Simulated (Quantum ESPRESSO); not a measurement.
## O K ELNES/XANES of SrMoO3 (Pm-3m) from DFT

What does one-electron theory with a core hole give for the O K edge of SrMoO3 (Pm-3m)?

Program: Quantum ESPRESSO 7.5. Level of theory: X-ray absorption near-edge structure, plane-wave PAW PBEsol, one-electron final states by a Lanczos continued fraction. Results are calculated unless marked as measured.

## (1) The starting structure

Symmetry: Pm-3m, No. 221, cubic system. Conventional cell: a = 4.081 Å, b = 4.081 Å, c = 4.081 Å, α = 90.00°, β = 90.00°, γ = 90.00°. Nearest to Mo lie 6 O at 2.04 Å. Sr has 12 O at 2.89 Å nearest. Nearest to O lie 2 Mo at 2.04 Å and 4 Sr at 2.89 Å. Farther neighbours and most contacts between anions are not listed.

## (2) The field without a hole

The ground state comes first: it tells whether the system has a gap, which decides how the excited electron is treated.

The PAW data sets are made with ld1.x, with reconstruction data.

scf.in

```
&control
   calculation='scf', prefix='x', pseudo_dir='../pp', outdir='tmp', tprnfor=.true.
/
&system
   ibrav=0, nat=5, ntyp=4, nbnd=26
   ecutwfc=50, ecutrho=360
   occupations='smearing', smearing='mv', degauss=0.015
/
&electrons
   conv_thr=5.0e-08, electron_maxstep=120
   mixing_beta=0.5
/
ATOMIC_SPECIES
Mo 1.0 Mo.pbesol-spn-kjpaw.UPF
Sr 1.0 Sr.pbesol-spn-kjpaw.UPF
O3 1.0 O.pbesol-n-kjpaw.UPF
O 1.0 O.pbesol-n-kjpaw.UPF
CELL_PARAMETERS angstrom
  4.08057900 0.00000000 0.00000000
  0.00000000 4.08057900 0.00000000
  0.00000000 0.00000000 4.08057900
ATOMIC_POSITIONS crystal
Mo   0.00000000 0.00000000 0.00000000
Sr   0.50000000 0.50000000 0.50000000
O3   0.00000000 0.00000000 0.50000000
O    0.00000000 0.50000000 0.00000000
O    0.50000000 0.00000000 0.00000000
K_POINTS automatic
7 7 7 0 0 0
```

On the command line:

```console
> OMP_NUM_THREADS=1 mpirun --oversubscribe --bind-to none -np 4 pw.x -nk 4 -in scf.in > scf.out
```

The program printed:

```text
     [... banner and references ...]
using ibrav=0 with symmetry is DISCOURAGED, use correct ibrav instead

     G-vector sticks info
     --------------------

     Using Slab Decomposition

     bravais-lattice index     =            0
     lattice parameter (alat)  =       7.7112  a.u.
     unit-cell volume          =     458.5239 (a.u.)^3
     number of atoms/cell      =            5
     number of atomic types    =            4
     number of electrons       =        42.00
     number of Kohn-Sham states=           26
     kinetic-energy cutoff     =      50.0000  Ry
     charge density cutoff     =     360.0000  Ry
     scf convergence threshold =      5.0E-08
     mixing beta               =       0.5000
     number of iterations used =            8  plain     mixing
     Exchange-correlation= SLA  PW   PSX  PSC
                           (   1   4  10   8   0   0   0)

     celldm(1)=   7.711177  celldm(2)=   0.000000  celldm(3)=   0.000000
     celldm(4)=   0.000000  celldm(5)=   0.000000  celldm(6)=   0.000000

     crystal axes: (cart. coord. in units of alat)
               a(1) = (   1.000000   0.000000   0.000000 )
               a(2) = (   0.000000   1.000000   0.000000 )
               a(3) = (   0.000000   0.000000   1.000000 )

     reciprocal axes: (cart. coord. in units 2 pi/alat)
               b(1) = (  1.000000  0.000000  0.000000 )
               b(2) = (  0.000000  1.000000  0.000000 )
               b(3) = (  0.000000  0.000000  1.000000 )

     PseudoPot. #1 for Mo:     Pseudo is Projector augmented-wave + core cor, Zval = 14.0

     PseudoPot. #2 for Sr:     Pseudo is Projector augmented-wave + core cor, Zval = 10.0

     ../pp/O.pbesol-n-kjpaw.UPF
     Pseudo is Projector augmented-wave + core cor, Zval =  6.0
     Shape of augmentation charge: PSQ
     Using radial grid of 1095 points,  4 beta functions with:
                l(1) =   0
                l(2) =   0
                l(3) =   1
                l(4) =   1
     Q(r) pseudized with 0 coefficients

     ../pp/O.pbesol-n-kjpaw.UPF
     Pseudo is Projector augmented-wave + core cor, Zval =  6.0
     Shape of augmentation charge: PSQ
     Using radial grid of 1095 points,  4 beta functions with:
                l(1) =   0
                l(2) =   0
                l(3) =   1
                l(4) =   1
     Q(r) pseudized with 0 coefficients

     atomic species   valence    mass     pseudopotential
     Mo               14.00     1.00000     Mo( 1.00)
     Sr               10.00     1.00000     Sr( 1.00)
     O3                6.00     1.00000     O ( 1.00)
     O                 6.00     1.00000     O ( 1.00)

     16 Sym. Ops., with inversion, found

   Cartesian axes

     site n.     atom                  positions (alat units)
         1        Mo     tau(   1) = (   0.0000000   0.0000000   0.0000000  )
         2        Sr     tau(   2) = (   0.5000000   0.5000000   0.5000000  )
         3        O3     tau(   3) = (   0.0000000   0.0000000   0.5000000  )
         4        O      tau(   4) = (   0.0000000   0.5000000   0.0000000  )
         5        O      tau(   5) = (   0.5000000   0.0000000   0.0000000  )

     number of k points=    40  Marzari-Vanderbilt smearing, width (Ry)=  0.0150
                       cart. coord. in units 2pi/alat
        k(    1) = (   0.0000000   0.0000000   0.0000000), wk =   0.0058309
        k(    2) = (   0.0000000   0.0000000   0.1428571), wk =   0.0116618
        k(    3) = (   0.0000000   0.0000000   0.2857143), wk =   0.0116618
        k(    4) = (   0.0000000   0.0000000   0.4285714), wk =   0.0116618
        k(    5) = (   0.0000000   0.1428571   0.1428571), wk =   0.0466472
[...]
k(   38) = (   0.4285714   0.4285714   0.1428571), wk =   0.0466472
        k(   39) = (   0.2857143   0.4285714   0.2857143), wk =   0.0932945
        k(   40) = (   0.4285714   0.4285714   0.2857143), wk =   0.0466472

[...]
total energy              =    -739.47983045 Ry
     estimated scf accuracy    <       1.98994246 Ry

     iteration #  3     ecut=    50.00 Ry     beta= 0.50
     Davidson diagonalization with overlap
     ethr =  3.64E-03,  avg # of iterations =  1.9

     total energy              =    -739.80776662 Ry
     estimated scf accuracy    <       0.08865762 Ry

     iteration #  4     ecut=    50.00 Ry     beta= 0.50
     Davidson diagonalization with overlap
     ethr =  2.11E-04,  avg # of iterations =  8.2

     total energy              =    -739.85764471 Ry
     estimated scf accuracy    <       0.01375300 Ry

     iteration #  5     ecut=    50.00 Ry     beta= 0.50
     Davidson diagonalization with overlap
     c_bands:  1 eigenvalues not converged
     ethr =  3.27E-05,  avg # of iterations =  8.6

     total energy              =    -739.86154912 Ry
     estimated scf accuracy    <       0.00575841 Ry

[...]
c_bands:  1 eigenvalues not converged
     c_bands:  2 eigenvalues not converged
[...]
total energy              =    -739.86232475 Ry
[...]
iteration # 12     ecut=    50.00 Ry     beta= 0.50
     Davidson diagonalization with overlap
     ethr =  1.08E-09,  avg # of iterations =  6.3

     total energy              =    -739.86232433 Ry
     estimated scf accuracy    <       0.00000475 Ry

     iteration # 13     ecut=    50.00 Ry     beta= 0.50
     Davidson diagonalization with overlap
     ethr =  1.08E-09,  avg # of iterations =  5.5

     total energy              =    -739.86232474 Ry
     estimated scf accuracy    <       0.00000026 Ry

     iteration # 14     ecut=    50.00 Ry     beta= 0.50
     Davidson diagonalization with overlap
     ethr =  6.11E-10,  avg # of iterations =  2.7

     End of self-consistent calculation

          k = 0.0000 0.0000 0.0000 (  2777 PWs)   bands (ev):

   -50.2461 -24.3796 -24.3796 -24.3796 -23.4712  -7.5879  -6.9366  -6.9366
    -5.4497  -5.4497  -5.4497   6.8843   6.8843   6.8843   8.3213   8.3213
     8.3213   8.8232   8.8232   8.8232  10.6281  10.6281  10.6281  13.8100
    13.8101  14.3554

          k = 0.0000 0.0000 0.1429 (  2757 PWs)   bands (ev):

   -50.2457 -24.3913 -24.3791 -24.3791 -23.4675  -7.5883  -6.9317  -6.8933
    -5.4448  -5.4448  -5.3613   6.5057   6.8630   6.8630   8.0028   8.0028
[...]
14.4455  14.8377

          k = 0.0000 0.0000 0.2857 (  2741 PWs)   bands (ev):

[...]
15.2931  15.6002

          k = 0.0000 0.0000 0.4286 (  2750 PWs)   bands (ev):

[...]
15.9768  16.1512

          k = 0.0000 0.1429 0.1429 (  2738 PWs)   bands (ev):

[...]
14.9241  15.1674

[...]
k = 0.4286 0.4286 0.1429 (  2731 PWs)   bands (ev):

[...]
16.8504  17.2067

          k = 0.2857 0.4286 0.2857 (  2726 PWs)   bands (ev):

[...]
16.6039  16.7935

          k = 0.4286 0.4286 0.2857 (  2737 PWs)   bands (ev):

   -50.2436 -24.4294 -24.4291 -24.4095 -23.4432  -6.8078  -6.5896  -6.5483
    -5.5426  -5.3996  -5.3338   4.7234   4.8376   5.3673   5.6838   5.8713
     5.8963   8.8478   8.8781   9.2468  13.3958  13.4151  13.7328  16.1576
    16.6379  16.6978

     the Fermi energy is    12.3686 ev

!    total energy              =    -739.86232475 Ry
     total all-electron energy =    -14899.545764 Ry
     estimated scf accuracy    <       0.00000003 Ry
     smearing contrib. (-TS)   =      -0.00188793 Ry
     internal energy E=F+TS    =    -739.86043682 Ry

     The total energy is F=E-TS. E is the sum of the following terms:
     one-electron contribution =     -79.00086577 Ry
     hartree contribution      =      64.78672549 Ry
     xc contribution           =     -59.51624285 Ry
     ewald contribution        =    -227.55185056 Ry
     one-center paw contrib.   =    -438.57820312 Ry

     convergence has been achieved in  14 iterations

     Forces acting on atoms (cartesian axes, Ry/au):

     atom    1 type  1   force =     0.00000000    0.00000000    0.00000000
     atom    2 type  2   force =     0.00000000    0.00000000    0.00000000
     atom    3 type  3   force =     0.00000000    0.00000000    0.00000000
     atom    4 type  4   force =     0.00000000    0.00000000    0.00000000
     atom    5 type  4   force =     0.00000000    0.00000000    0.00000000

     Total force =     0.000000     Total SCF correction =     0.000000

     XML data file, charge density, pseudopotentials, collected wavefunctions

=------------------------------------------------------------------------------=
   JOB DONE.
=------------------------------------------------------------------------------=
```

Elapsed: 33 s, on 4 MPI ranks of Intel Xeon Platinum 8259CL at 2.50GHz (Skylake/Cascade Lake), shared host; peak memory 0.14 GiB.

Absorbing atoms carry a label of their own (element plus a letter or digit), as the spectrum program needs them as separate species.

The mesh shows no gap, so the system is treated as a metal and the core electron is put at the Fermi level (neutral cell).

## (3) Spectrum without a core hole, O atom 3

Without a hole the spectrum is the empty density of states of the right symmetry on the absorber, weighted by matrix elements. It needs only the small cell and serves as the baseline.

The absorber has 2 Mo at 2.04 Å (linear, site symmetry 4/mmm).

xspectra.in

```
&input_xspectra
   calculation='xanes_dipole', edge='K'
   prefix='x', outdir='tmp', xiabs=3, xe0=12.3686
   xonly_plot=.false., x_save_file='xanes.sav'
   xniter=3000, xcheck_conv=20, xerror=0.005
   xcoordcrys=.false., xepsilon(1)=1, xepsilon(2)=0, xepsilon(3)=0
/
&plot
   xnepoint=413, xemin=-10, xemax=45, terminator=.true., cut_occ_states=.true.
   xgamma=0.4
/
&pseudos
   filecore='../O.wfc'
/
&cut_occ
   cut_desmooth=0.1, cut_stepl=0.05, cut_stepu=0.05, cut_ierror=1e-5
/
7 7 7 0 0 0
```

On the command line:

```console
> OMP_NUM_THREADS=1 mpirun --oversubscribe --bind-to none -np 4 xspectra.x -nk 4 -in xspectra.in > xspectra.out
```

The program printed:

```text
     [... banner and references ...]
Reading input_file

     calculation: xanes_dipole

     xepsilon  [cartesian coordinates]:   1.000000   0.000000   0.000000

     xonly_plot: FALSE
        => complete calculation: Lanczos + spectrum plot

     filecore (core-wavefunction file): ../O.wfc

     main plot parameters:
        cut_occ_states: TRUE
        gamma_mode:  constant
        -> using xgamma [eV]:  0.40
        xemin [eV]: -10.00
        xemax [eV]:  45.00
        xnepoint:  413
        xe0 [eV]:  12.368600 (energy zero read in input file)

[...]
Results of STEP 1 successfully written in x_save_file
     x_save_file name:
     ->  xanes.sav
     x_save_file version:  2

     ... End STEP 1 ...

     ... Begin STEP 2 ...

     The spectrum is calculated using the following parameters:
        xe0 [eV]:   12.3686
        the occupied states are elimintate from the spectrum
        xemin [eV]: -10.00
        xemax [eV]:  45.00
        xnepoint:  413
        constant broadening parameter [eV]:    0.400
        Core level energy [eV]:  -543.1
         (from electron binding energy of neutral atoms in X-ray data booklet)

     Cross-section successfully written in xanes.dat

     ... End STEP 2 ...

                                END JOB XSpectra
```

Elapsed: 1.8 min, on 4 MPI ranks; peak memory 0.12 GiB.

The O K spectrum, O atom 3, no core hole (energy from the energy zero of the input (xe0, at the border of filled and empty states); intensity scaled to a mean of 1 over the first 20 eV; the points at xe0, where the cut of filled states can leave a spike, are interpolated):

```tsv
E (eV)	intensity
-2.0	0.08
-1.5	0.11
-1.0	0.16
-0.5	0.31
0.0	0.81
0.5	1.48
1.0	1.29
1.5	0.74
2.0	0.51
2.5	0.61
3.0	0.77
3.5	1.01
4.0	1.52
4.5	1.86
5.0	1.97
5.5	2.26
6.0	1.88
6.5	1.43
7.0	0.89
7.5	0.55
8.0	0.70
8.5	0.76
9.0	0.66
9.5	0.85
10.0	0.94
10.5	0.97
11.0	1.35
11.5	1.60
12.0	1.50
12.5	1.10
13.0	0.89
13.5	0.71
14.0	0.53
14.5	0.44
15.0	0.44
15.5	0.48
16.0	0.62
16.5	0.76
17.0	0.82
17.5	1.01
18.0	0.99
18.5	0.83
19.0	0.74
19.5	0.75
20.0	0.67
20.5	0.54
21.0	0.44
21.5	0.37
22.0	0.36
22.5	0.29
23.0	0.31
23.5	0.30
24.0	0.33
24.5	0.45
25.0	0.49
25.5	0.50
26.0	0.54
26.5	0.52
27.0	0.52
27.5	0.61
28.0	0.66
28.5	0.75
29.0	0.76
29.5	0.80
30.0	0.83
30.5	0.95
31.0	1.03
31.5	1.15
32.0	1.10
```

Main maxima below 24 eV (height): 0.7 eV (1.59), 5.5 eV (2.27), 8.3 eV (0.79), 9.8 eV (0.97), 11.5 eV (1.60) and 17.8 eV (1.07). A K edge sees empty p states; the first features are O p mixed into the empty d states of the Mo neighbours, and the broad ones above probably into the cations' higher empty bands.

## (4) Another broadening

The final state's lifetime shortens with energy, so measured features broaden above the edge; the saved Lanczos coefficients are redrawn with a width that grows.

xspectra_plot.in

```
&input_xspectra
   calculation='xanes_dipole', edge='K'
   prefix='x', outdir='tmp', xiabs=3, xe0=12.3686
   xonly_plot=.true., x_save_file='xanes.sav'
   xniter=3000, xcheck_conv=20, xerror=0.005
   xcoordcrys=.false., xepsilon(1)=1, xepsilon(2)=0, xepsilon(3)=0
/
&plot
   xnepoint=413, xemin=-10, xemax=45, terminator=.true., cut_occ_states=.true.
   gamma_mode='variable', gamma_energy(1)=4, gamma_energy(2)=25, gamma_value(1)=0.3, gamma_value(2)=2.5
/
&pseudos
   filecore='../O.wfc'
/
&cut_occ
   cut_desmooth=0.1, cut_stepl=0.05, cut_stepu=0.05, cut_ierror=1e-5
/
7 7 7 0 0 0
```

On the command line:

```console
> OMP_NUM_THREADS=1 xspectra.x -in xspectra_plot.in > xspectra_plot.out
```

The program printed:

```text
     [... banner and references ...]
Reading input_file
     -------------------------------------------------------------------------

     calculation: xanes_dipole

     xonly_plot: TRUE
        => only the spectrum plot

     main plot parameters:
        cut_occ_states: TRUE
        gamma_mode:  variable
        -> first, constant up to point ( 4.00, 0.30) [eV]
        -> then, linear up to point (25.00, 2.50) [eV]
        -> finally, constant up to xemax
        xemin [eV]: -10.00
        xemax [eV]:  45.00
        xnepoint:  413
[...]
xemin [eV]: -10.00
        xemax [eV]:  45.00
        xnepoint:  413
        energy-dependent broadening parameter:
         -> first, constant up to point ( 4.00, 0.30) [eV]
         -> then, linear up to point (25.00, 2.50) [eV]
         -> finally, constant up to xemax
        Core level energy [eV]:  -543.1
         (from electron binding energy of neutral atoms in X-ray data booklet)

     Cross-section successfully written in xanes.dat

     -------------------------------------------------------------------------
                                END JOB XSpectra
     -------------------------------------------------------------------------
[key lines of the parts left out:]
Fermi level [eV]:  12.7226
```

Run time: 10 s. Hardware: 1 MPI rank; peak memory 0.05 GiB.

With a Lorentzian half width 0.3 eV up to 4 eV, rising linearly to 2.5 eV at 25 eV, the maxima are 0.7 eV (1.89), 5.4 eV (2.22), 11.5 eV (1.21) and 17.6 eV (0.77).

## (5) Supercell without a hole, the energy reference

The photon energy needs a difference of total energies, so the cell and mesh of the coming hole run are first run without a hole.

scf.in

```
&control
   calculation='scf', prefix='x', pseudo_dir='../pp', outdir='tmp', tprnfor=.true.
/
&system
   ibrav=0, nat=10, ntyp=3, nbnd=52
   ecutwfc=50, ecutrho=360
   occupations='smearing', smearing='mv', degauss=0.015
/
&electrons
   conv_thr=1.0e-07, electron_maxstep=120
   mixing_beta=0.5
/
ATOMIC_SPECIES
Mo 1.0 Mo.pbesol-spn-kjpaw.UPF
Sr 1.0 Sr.pbesol-spn-kjpaw.UPF
O 1.0 O.pbesol-n-kjpaw.UPF
CELL_PARAMETERS angstrom
  4.08057900 0.00000000 4.08057900
  0.00000000 4.08057900 4.08057900
  0.00000000 -4.08057900 4.08057900
ATOMIC_POSITIONS crystal
Mo   0.00000000 0.00000000 0.00000000
Mo   0.00000000 0.50000000 0.50000000
Sr   0.50000000 0.25000000 0.75000000
Sr   0.50000000 0.75000000 0.25000000
O    0.00000000 0.25000000 0.25000000
O    0.00000000 0.75000000 0.75000000
O    0.00000000 0.25000000 0.75000000
O    0.00000000 0.75000000 0.25000000
O    0.50000000 0.75000000 0.75000000
O    0.50000000 0.25000000 0.25000000
K_POINTS automatic
6 6 6 0 0 0
```

On the command line:

```console
> OMP_NUM_THREADS=1 mpirun --oversubscribe --bind-to none -np 4 pw.x -nk 4 -in scf.in > scf.out
```

The program printed:

```text
     [... banner and references ...]
[banner, memory and clock lines left out]
Found identity + (  0.0000 -0.5000 -0.5000) symmetry
     This is a supercell, fractional translations are disabled
     using ibrav=0 with symmetry is DISCOURAGED, use correct ibrav instead

     G-vector sticks info

     bravais-lattice index     =            0
     lattice parameter (alat)  =      10.9053  a.u.
     unit-cell volume          =     917.0478 (a.u.)^3
[...]
atom    3 type  2   force =     0.00000000    0.00000000   -0.00000000
[...]
atom    9 type  3   force =     0.00000423   -0.00000000   -0.00000000
     atom   10 type  3   force =    -0.00000423    0.00000000    0.00000000

     Total force =     0.000010     Total SCF correction =     0.000037
     SCF correction compared to forces is large: reduce conv_thr to get better values

     XML data file, charge density, pseudopotentials, collected wavefunctions
[key lines of the parts left out:]
!    total energy              =   -1479.73122659 Ry
the Fermi energy is    12.4709 ev
convergence has been achieved in  16 iterations
```

The job ended after 73 s (4 MPI ranks; peak memory 0.23 GiB; 4.9 min of CPU time).

Reference energy: -405437.384 eV with the cores included.

(Continued in part 2 of 3.)

[Banner, clock and machine lines of the logs are left out without a mark of their own.]

[Logs are printed without paths, hosts, clocks, repeated set-up lines and the standing remarks that a program may print on its own settings, such as how far it seeks lower states.]

[Hosts, paths, dates, database ids (printed as entryN), source tags and the programs' standing remarks are cut or masked in the printed files.]

[Lists of maxima count a maximum above −3 eV only where it reaches 4 % of the highest in the window and stands out from its surroundings by 2 % of it (1.5 % where it reaches 55 %); shoulders and weaker maxima are passed over, and of the rest the first, up to two pre-edge ones and the few strongest are named.]
